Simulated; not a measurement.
**The self-interstitial O_i (8-fold void) in CaO (Fm-3m) at charge −2**

One charge state (−2) of a self-interstitial in CaO (Fm-3m), run in a cell of 54 host atoms with 1 O put in.

Program: an electronic-structure code. Level of theory: plane-wave PAW DFT, r2SCAN; relaxation and single points of a defect supercell at fixed charge in a uniform background. Results are calculated unless marked as measured.

### 1. Set-up

The cell holds 55 atoms: 27 Ca and 28 O. Its edges and angles: a = 10.173 Å, b = 10.173 Å, c = 10.173 Å, α = 60.0°, β = 60.0°, γ = 60.0°. It derives from CaO (space group Fm-3m). Nearest the centre at fractional (0.083, 0.750, 0.750): O55 at 0.00 Å, O54 at 2.08 Å, Ca17 at 2.08 Å, Ca5 at 2.08 Å, O16 at 2.08 Å, O12 at 2.08 Å, Ca13 at 2.08 Å, Ca35 at 2.08 Å. The cell carries charge −2.

Known beforehand: the electronic dielectric constant, 3.85, and the static one, 16.67, computed on the host (DFPT, PBEsol, on the r2SCAN cell), and a cell off the functional's own equilibrium shifts the ionic part.

The cell's shortest repeat is 10.2 Å.

### 2. Relaxation, r2SCAN

Random displacements of about 0.05 Å break the site symmetry at the start, so that the relaxation can reach a distorted minimum if there is one. Forces are taken at one point at (¼, ¼, ¼). The cell holds 2 electrons more than the neutral one, with a uniform background that keeps it neutral on the whole.

The input, qm2.relax/input.yaml:

```yaml
crystal:
  lattice:
    - [0.0, 7.19307716, 7.19307716]
    - [7.19307716, 0.0, 7.19307716]
    - [7.19307716, 7.19307716, 0.0]
  atoms:
    - { symbol: Ca, position: [0.0, 0.0, 0.0] }
    - { symbol: O, position: [0.16666667, 0.16666667, 0.16666667] }
    - { symbol: Ca, position: [0.0, 0.0, 0.33333333] }
    - { symbol: O, position: [0.16666667, 0.16666667, 0.5] }
    - { symbol: Ca, position: [0.0, 0.0, 0.66666667] }
    - { symbol: O, position: [0.16666667, 0.16666667, 0.83333333] }
    - { symbol: Ca, position: [0.0, 0.33333333, 0.0] }
    - { symbol: O, position: [0.16666667, 0.5, 0.16666667] }
    - { symbol: Ca, position: [0.0, 0.33333333, 0.33333333] }
    - { symbol: O, position: [0.16666667, 0.5, 0.5] }
    - { symbol: Ca, position: [0.0, 0.33333333, 0.66666667] }
    - { symbol: O, position: [0.16666667, 0.5, 0.83333333] }
    - { symbol: Ca, position: [0.0, 0.66666667, 0.0] }
    - { symbol: O, position: [0.16666667, 0.83333333, 0.16666667] }
    - { symbol: Ca, position: [0.0, 0.66666667, 0.33333333] }
    - { symbol: O, position: [0.16666667, 0.83333333, 0.5] }
    - { symbol: Ca, position: [0.0, 0.66666667, 0.66666667] }
    - { symbol: O, position: [0.16666667, 0.83333333, 0.83333333] }
    - { symbol: Ca, position: [0.33333333, 0.0, 0.0] }
    - { symbol: O, position: [0.5, 0.16666667, 0.16666667] }
    - { symbol: Ca, position: [0.33333333, 0.0, 0.33333333] }
    - { symbol: O, position: [0.5, 0.16666667, 0.5] }
    - { symbol: Ca, position: [0.33333333, 0.0, 0.66666667] }
    - { symbol: O, position: [0.5, 0.16666667, 0.83333333] }
    - { symbol: Ca, position: [0.33333333, 0.33333333, 0.0] }
    - { symbol: O, position: [0.5, 0.5, 0.16666667] }
    - { symbol: Ca, position: [0.33333333, 0.33333333, 0.33333333] }
    - { symbol: O, position: [0.5, 0.5, 0.5] }
    - { symbol: Ca, position: [0.33333333, 0.33333333, 0.66666667] }
    - { symbol: O, position: [0.5, 0.5, 0.83333333] }
    - { symbol: Ca, position: [0.33333333, 0.66666667, 0.0] }
    - { symbol: O, position: [0.5, 0.83333333, 0.16666667] }
    - { symbol: Ca, position: [0.33333333, 0.66666667, 0.33333333] }
    - { symbol: O, position: [0.5, 0.83333333, 0.5] }
    - { symbol: Ca, position: [0.33333333, 0.66666667, 0.66666667] }
    - { symbol: O, position: [0.5, 0.83333333, 0.83333333] }
    - { symbol: Ca, position: [0.66666667, 0.0, 0.0] }
    - { symbol: O, position: [0.83333333, 0.16666667, 0.16666667] }
    - { symbol: Ca, position: [0.66666667, 0.0, 0.33333333] }
    - { symbol: O, position: [0.83333333, 0.16666667, 0.5] }
    - { symbol: Ca, position: [0.66666667, 0.0, 0.66666667] }
    - { symbol: O, position: [0.83333333, 0.16666667, 0.83333333] }
    - { symbol: Ca, position: [0.66666667, 0.33333333, 0.0] }
    - { symbol: O, position: [0.83333333, 0.5, 0.16666667] }
    - { symbol: Ca, position: [0.66666667, 0.33333333, 0.33333333] }
    - { symbol: O, position: [0.83333333, 0.5, 0.5] }
    - { symbol: Ca, position: [0.66666667, 0.33333333, 0.66666667] }
    - { symbol: O, position: [0.83333333, 0.5, 0.83333333] }
    - { symbol: Ca, position: [0.66666667, 0.66666667, 0.0] }
    - { symbol: O, position: [0.83333333, 0.83333333, 0.16666667] }
    - { symbol: Ca, position: [0.66666667, 0.66666667, 0.33333333] }
    - { symbol: O, position: [0.83333333, 0.83333333, 0.5] }
    - { symbol: Ca, position: [0.66666667, 0.66666667, 0.66666667] }
    - { symbol: O, position: [0.83333333, 0.83333333, 0.83333333] }
    - { symbol: O, position: [0.083333, 0.75, 0.75] }
  host:
    repeats: [3, 3, 3]
    atoms:
      - { symbol: Ca, position: [0.0, 0.0, 0.0] }
      - { symbol: O, position: [0.5, 0.5, 0.5] }
total_charge: -2
basis:
  ecutwfc: 500
  xc_grid: 2
hamiltonian:
  xc: r2scan
  pseudopotentials: { kind: paw, paw: { folder: soft_1 } }
kpoints:
  mp_grid: { grid: [1, 1, 1], shift: [0.25, 0.25, 0.25] }
scf:
  occupations: { method: fixed }
  max_iter: 60
output:
  forces: true
  charged_corrections:
    epsilon: 3.85
    static_epsilon: 16.67
    defect_position: [0.083333, 0.75, 0.75]
relax:
  f_tol: 0.02
  max_steps: 80
  random_displacement: { amplitude: 0.05, seed: 7809 }
checkpoint:
  write: "../qm2.relax.run"
  compress: false
  write_wavefunctions: true
  write_every: 100000
```

Run with:

```sh
$ dft run input.yaml --threads 4 --pin off --max-ram 15073MiB --backend cpu --events-out ev --progress --plain --runs-dir out
```

Numbers of over 12 decimals in the logs are rounded to 6 here.

The program printed:

```text
[... repeated set-up lines and file paths are left out, and long positions are rounded to six places ...]
Engine: dft, aarch64-unknown-linux-gnu
Pseudopotentials: kind: paw
Pseudopotential: Ca, paw, valence charge 10, recommended cutoff 500 eV (meta_gga), soft_1/Ca.paw
Pseudopotential: O, paw, valence charge 6, recommended cutoff 500 eV (meta_gga), soft_1/O.paw
Functional definition: r2SCAN
  parameter k0 = 0.174
  parameter k1 = 0.065
  parameter a1 = 4.9479
  exchange = r2scan_x(k0 = k0, k1 = k1, a1 = a1)
  correlation = r2scan_c
Crystal: 55 atoms, lattice volume = 744.345 Å³
Basis set: ecut = 500 eV, 18883 PW (Γ), exchange–correlation on 150×150×150 points (8 copies of the dense FFT grid, shifted against one another)
Bands: 275, of which v1, the nominal top of the filled ones, is band 220 counted from 1 (219 counted from 0)
Symmetry: 1 space group operations
k-points: 1
Non-local potential: Ca, projectors of the file, l = 0: 3, l = 1: 2, l = 2: 2
Non-local potential: O, projectors of the file, l = 0: 2, l = 1: 2, l = 2: 1
PAW form: soft (Blöchl's): semilocal exchange-correlation on the pseudo side does not see the compensation charge
PAW frozen core: Ca, regenerated for the run's functional (the file was generated under x = pbe(κ = 0.804, μ = 0.219515), c = pbe(β = 0.066725))
PAW frozen core: O, regenerated for the run's functional (the file was generated under x = pbe(κ = 0.804, μ = 0.219515), c = pbe(β = 0.066725))
PAW one-centre angular grid: Ca, 302 points (default); XC on 160 Gauss nodes
PAW one-centre angular grid: O, 302 points (default); XC on 160 Gauss nodes
Initial density: superposition of atomic densities (chi_scale 0.1, normalization cell, long waves kept (reshape's long-wave potential 0.30 eV rms))
Initial wavefunctions: pseudopotential atomic-orbital guess
Functional: x = r2scan, c = r2scan; τ floored in thin density (d = 2e-4 eV/Å³)
SCF iter   1: F=—  HF=-65184.782323 eV  |F-HF|=—  |Δ(HF+E_count)|=         —  Δρ=9.79e-2  dr2=7.08e1  dr2_τ=1.53e0  ethr=3.10e-3  ⟨swp⟩=10.0  Hψ=1484  notcnv=0  defer=52
preconditioner: auto → Resta (q_TF=auto, 2.499 Å⁻¹)  ε∞=3.2  [insulator: Δε(μ)=0.312 eV  Ē_g=17.939 eV  n_scr=180 (ndim 8)  ℏωp=26.7 eV  f_vac=0.000  ε∞_Penn≈3.2]
SCF iter   2: F=—  HF=-65182.905930 eV  |F-HF|=—  |Δ(HF+E_count)|=    1.88e0  Δρ=5.54e-2  dr2=2.72e1  dr2_τ=3.53e0  ethr=3.10e-3  ⟨swp⟩=4.0  Hψ=610  notcnv=0  defer=52
SCF iter   3: F=—  HF=-65179.196440 eV  |F-HF|=—  |Δ(HF+E_count)|=    3.71e0  Δρ=2.19e-2  dr2=4.59e0  dr2_τ=1.76e-1  ethr=3.10e-3  ⟨swp⟩=3.0  Hψ=392  notcnv=0  defer=50
SCF iter   4: F=—  HF=-65180.496406 eV  |F-HF|=—  |Δ(HF+E_count)|=    1.30e0  Δρ=1.64e-2  dr2=3.36e0  dr2_τ=1.35e-1  ethr=1.04e-3  ⟨swp⟩=4.0  Hψ=504  notcnv=0  defer=53
SCF iter   5: F=—  HF=-65180.652100 eV  |F-HF|=—  |Δ(HF+E_count)|=   1.56e-1  Δρ=1.56e-2  dr2=1.86e0  dr2_τ=1.70e-1  ethr=7.63e-4  ⟨swp⟩=4.0  Hψ=391  notcnv=0  defer=53
SCF iter   6: F=—  HF=-65180.337289 eV  |F-HF|=—  |Δ(HF+E_count)|=   3.15e-1  Δρ=5.62e-3  dr2=2.89e-1  dr2_τ=5.33e-3  ethr=4.23e-4  ⟨swp⟩=2.0  Hψ=382  notcnv=0  defer=52
SCF iter   7: F=—  HF=-65180.292729 eV  |F-HF|=—  |Δ(HF+E_count)|=   4.46e-2  Δρ=9.98e-4  dr2=7.93e-3  dr2_τ=1.74e-4  ethr=6.57e-5  ⟨swp⟩=3.0  Hψ=318  notcnv=0  defer=53
SCF iter   8: F=—  HF=-65180.293421 eV  |F-HF|=—  |Δ(HF+E_count)|=   6.92e-4  Δρ=3.30e-4  dr2=1.00e-3  dr2_τ=6.53e-5  ethr=1.80e-6  ⟨swp⟩=3.0  Hψ=386  notcnv=0  defer=53
SCF iter   9: F=—  HF=-65180.293293 eV  |F-HF|=—  |Δ(HF+E_count)|=   1.28e-4  Δρ=4.31e-5  dr2=7.75e-6  dr2_τ=1.63e-6  ethr=2.28e-7  ⟨swp⟩=3.0  Hψ=318  notcnv=0  defer=53
SCF iter  10: F=-65180.293293 eV  HF=-65180.293296 eV  |F-HF|=2.93e-6  |Δ(HF+E_count)|=   3.63e-6  Δρ=2.25e-5  dr2=3.85e-6  dr2_τ=3.29e-7  ethr=1.76e-9  ⟨swp⟩=5.0  Hψ=711  notcnv=0
SCF 1 converged in 10 iterations: F = -65180.293293 eV  dr2 = 3.85e-6
  greatest PAW one-centre occupation: 0.995 electrons in one spin orbital (limit 2), on the Ca atom at site 42 (counted from 0), in its partial waves of l = 0
relax step   1: F+E_penalty+E_count = -65180.29329328 eV  Δ(F+E_penalty+E_count) = +0.000e0 eV  max|allowed force component| = 3.864e0 eV/Å  Δτ_max = 0.0000 Å  (10 SCF iters, dr2 threshold 1.00e-5 eV, accepted)
[... the SCF cycles and remarks between the steps are left out from here to the last step ...]
relax step   2: F+E_penalty+E_count = -65183.92978605 eV  Δ(F+E_penalty+E_count) = -3.636e0 eV  max|allowed force component| = 1.860e0 eV/Å  Δτ_max = 0.1950 Å  (7 SCF iters, dr2 threshold 1.00e-4 eV, accepted)
relax step   3: F+E_penalty+E_count = -65185.15084608 eV  Δ(F+E_penalty+E_count) = -1.221e0 eV  max|allowed force component| = 4.554e-1 eV/Å  Δτ_max = 0.1958 Å  (6 SCF iters, dr2 threshold 1.00e-4 eV, accepted)
relax step   4: F+E_penalty+E_count = -65185.28332866 eV  Δ(F+E_penalty+E_count) = -1.325e-1 eV  max|allowed force component| = 9.110e-2 eV/Å  Δτ_max = 0.0628 Å  (6 SCF iters, dr2 threshold 1.30e-5 eV, accepted)
relax step   5: F+E_penalty+E_count = -65185.28575827 eV  Δ(F+E_penalty+E_count) = -2.430e-3 eV  max|allowed force component| = 1.069e-2 eV/Å  Δτ_max = 0.0110 Å  (6 SCF iters, dr2 threshold 5.19e-7 eV, accepted)
iter 1 solved again at ethr=9.24e-12 eV; its pass at ethr=3.10e-3 eV (dr2=4.07e-8 eV) is discarded
SCF iter   1: F=—  HF=-65185.285758 eV  |F-HF|=—  |Δ(HF+E_count)|=         —  Δρ=3.20e-6  dr2=4.04e-8  dr2_τ=7.04e-9  ethr=9.24e-12  ⟨swp⟩=1.0  Hψ=671  notcnv=0  defer=49
SCF iter   2: F=-65185.285758 eV  HF=-65185.285758 eV  |F-HF|=5.78e-9  |Δ(HF+E_count)|=   1.16e-8  Δρ=1.62e-6  dr2=1.14e-8  dr2_τ=1.83e-9  ethr=9.17e-12  ⟨swp⟩=4.0  Hψ=617  notcnv=0
SCF 6 converged in 2 iterations: F = -65185.285758 eV  dr2 = 1.14e-8
relax step   6: F+E_penalty+E_count = -65185.28575828 eV  Δ(F+E_penalty+E_count) = -1.166e-8 eV  max|allowed force component| = 1.070e-2 eV/Å  Δτ_max = 0.0000 Å  (2 SCF iters, accepted)
NSCF: frozen V_eff on 1 k-points
the band table was solved once a step of the walk had ended and its energy, with any forces and stress, was formed, with the checks that follow a solve (1249 applications of the Hamiltonian). They found nothing against the state; [...]
iter 1 solved again at ethr=2.59e-12 eV; its pass at ethr=3.10e-3 eV (dr2=1.14e-8 eV) is discarded
SCF iter   1: F=—  HF=-65185.285758 eV  |F-HF|=—  |Δ(HF+E_count)|=         —  Δρ=1.62e-6  dr2=1.14e-8  dr2_τ=1.83e-9  ethr=2.59e-12  ⟨swp⟩=2.0  Hψ=898  notcnv=0
SCF iter   2: F=-65185.285758 eV  HF=-65185.285758 eV  |F-HF|=2.58e-9  |Δ(HF+E_count)|=   4.76e-9  Δρ=9.53e-7  dr2=4.27e-9  dr2_τ=5.47e-10  ethr=2.59e-12  ⟨swp⟩=3.0  Hψ=513  notcnv=0
SCF 7 converged in 2 iterations: F = -65185.285758 eV  dr2 = 4.27e-9
NSCF: frozen V_eff on 1 k-points
the band table was solved once a step of the walk had ended and its energy, with any forces and stress, was formed, with the checks that follow a solve (876 applications of the Hamiltonian). They found nothing against the state; [...]
SCF converged after 2 iterations
Free energy (F): -65185.285758 eV
Harris-Foulkes:  -65185.285758 eV  (|F-HF|=2.58e-9)
Internal energy: -65185.285758 eV  (E = F + TS)
E sigma→0 (E₀):  -65185.285758 eV
Fermi energy:    8.787003 eV
--- Per-component energies (eV) ---
  E_band       = -2969.644304
  E_kinetic    = 11747.915291
  E_local      = -24320.819159  (includes V_loc(G=0)·N_el)
  E_nonlocal   = 3875.616113
  E_hartree    = 8112.272723
  E_xc         = -5499.815417
  E_vxc        = -7832.484344  (∫ρ·V_xc dr)
  E_paw        = -28137.780857  (= ΣΔE_a)
  E_vpaw       = -3144.852466  (= ΣTr[D̂ρ^β])
  E_aug_tail   = 0.007509  (compensation charges beyond the density's cutoff)
  E_vtau       = 480.427168  (kinetic-family band-sum trace: ∫τ·v_τ [+ j·A + Jᵃ·Aᵃ] dr)
  E_ewald      = -30955.829641
  E_core_change = -6.852321  (= ΣΔE_core)
  E_smearing   = -0.000000  (= −TS)
  E_closure    = 0.000000  (closes the sum)
  E_deformation_potential = -38.903743  (in the stress; not in F)
  Σ components = -65185.285758   (vs F -65185.285758, Δ=0.00e0)
--- Forces (eV/Å), atoms counted from 1 ---
  atom   1  Ca     0.00285401    -0.00041369    -0.00009637
  atom   2  O     -0.00045654     0.00076948     0.00085259
  [... 2 atoms left out ...]
  atom   5  Ca     0.00916854    -0.00487652     0.00837998
  [... 6 atoms left out ...]
  atom  12  O      0.00028362    -0.00142767     0.00058210
  atom  13  Ca     0.00889119     0.00949216    -0.00730158
  [... 2 atoms left out ...]
  atom  16  O      0.00517456     0.00424019    -0.00503180
  atom  17  Ca    -0.00335587    -0.00340920    -0.00526548
  atom  18  O      0.00293672     0.00094589     0.00253497
  [... 16 atoms left out ...]
  atom  35  Ca    -0.00661819     0.00992422     0.00793786
  [... 12 atoms left out ...]
  atom  48  O      0.00265273     0.00134162     0.00221923
  [... 5 atoms left out ...]
  atom  54  O     -0.00403492     0.00320514     0.00420552
  atom  55  O     -0.00304622    -0.01005065    -0.00115697
  max |Σ_I F_I| component: 5.27e-2 eV/Å
--- Charged-cell corrections in eV (Makov–Payne, q = -2.000 e, ε = 16.670) ---
  F (periodic)     = -65185.285758  (uncorrected; the corrections below are reported, never added to it)
  E_corr1          = +0.550589  (monopole, q²α_M/2εL)
  F Makov-Payne    = -65184.735169  (F + E_corr1; no measured alignment; for a localised charge, not one spread in a band: unchecked)
  no potential alignment in this run, which stands beside a crystal: run the host's input off dft write-host-input, and read the two finished runs by dft place-levels (neither reads a slab, a wire or a sheet, whose cell leaves a vacuum)
--- Band table (eV) ---
  k-point 0: bands = ["-31.7702", "-31.6783", "-31.6426", "-31.6419", [... 267 left out ...] "15.9456", "15.9540", "15.9810", "15.9856"]
--- Relaxed structure (6 steps of the walk, 6 accepted, 0 SCFs on fresh bases) ---
  F+E_penalty+E_count = -65185.28575828 eV   max|allowed force component| = 1.070e-2 eV/Å
  atoms:
    - { symbol: Ca, position: [0.001403, 0.001045, 0.001186] }
    - { symbol: O, position: [0.165796, 0.167995, 0.168131] }
    [... 2 atoms left out ...]
    - { symbol: Ca, position: [0.000604, -0.001190, 0.667728] }
    [... 6 atoms left out ...]
    - { symbol: O, position: [0.183007, 0.451662, 0.850137] }
    - { symbol: Ca, position: [0.000624, 0.667603, -0.001025] }
    [... 2 atoms left out ...]
    - { symbol: O, position: [0.183012, 0.850017, 0.451753] }
    - { symbol: Ca, position: [0.000478, 0.667480, 0.667587] }
    - { symbol: O, position: [0.182996, 0.849907, 0.850070] }
    [... 16 atoms left out ...]
    - { symbol: Ca, position: [0.331788, 0.667653, 0.667766] }
    [... 12 atoms left out ...]
    - { symbol: O, position: [0.831829, 0.498805, 0.834488] }
    [... 5 atoms left out ...]
    - { symbol: O, position: [0.784594, 0.850023, 0.850136] }
    - { symbol: O, position: [0.083231, 0.750227, 0.750441] }
```

Elapsed: 99 s, on 4 threads of Arm Neoverse V1, shared host; peak memory 1.9 GiB.

Step by step:

```csv
step,energy less that of the first step (eV),largest force component (eV/Å)
1,0.0000,3.8639
2,-3.6365,1.8601
3,-4.8576,0.4554
4,-4.9900,0.0911
5,-4.9925,0.0107
6,-4.9925,0.0107
```

The atoms that moved most (Å, from the sites as typed, ahead of the random displacement, the mean shift of all atoms taken out):

```csv
atom,dx,dy,dz,length
O54,0.234,-0.234,-0.234,0.405
O16,-0.234,-0.234,0.234,0.405
O12,-0.234,0.234,-0.234,0.405
O18,0.233,0.234,0.233,0.404
O20,0.016,0.016,0.016,0.027
O22,-0.016,-0.016,0.016,0.027
O26,-0.015,0.016,-0.016,0.027
O38,0.016,-0.016,-0.015,0.027
```

The largest force component ends at 0.0107 eV/Å, within the tolerance of 0.02 eV/Å. The energy fell by 4.99 eV, counted from the randomly displaced start.

Neighbours of O55 at the end:

```csv
atom,distance (Å)
Ca17,2.063
Ca13,2.064
Ca35,2.064
Ca5,2.065
O12,2.480
O54,2.480
O16,2.481
O18,2.484
```

[end of part 1 of 2]

[Logs are printed without paths, hosts, clocks, repeated set-up lines and the standing remarks that a program may print on its own settings, such as how far it seeks lower states.]

[Hosts, paths, dates, database ids (printed as entryN), source tags and the programs' standing remarks are cut or masked in the printed files.]

[A defect's name tells the site on which it was built; relaxed atoms can leave that site.]

[For some hosts the program warned that the k-mesh of the response run may be too coarse for force constants and the static dielectric constant; such warnings are not shown here.]
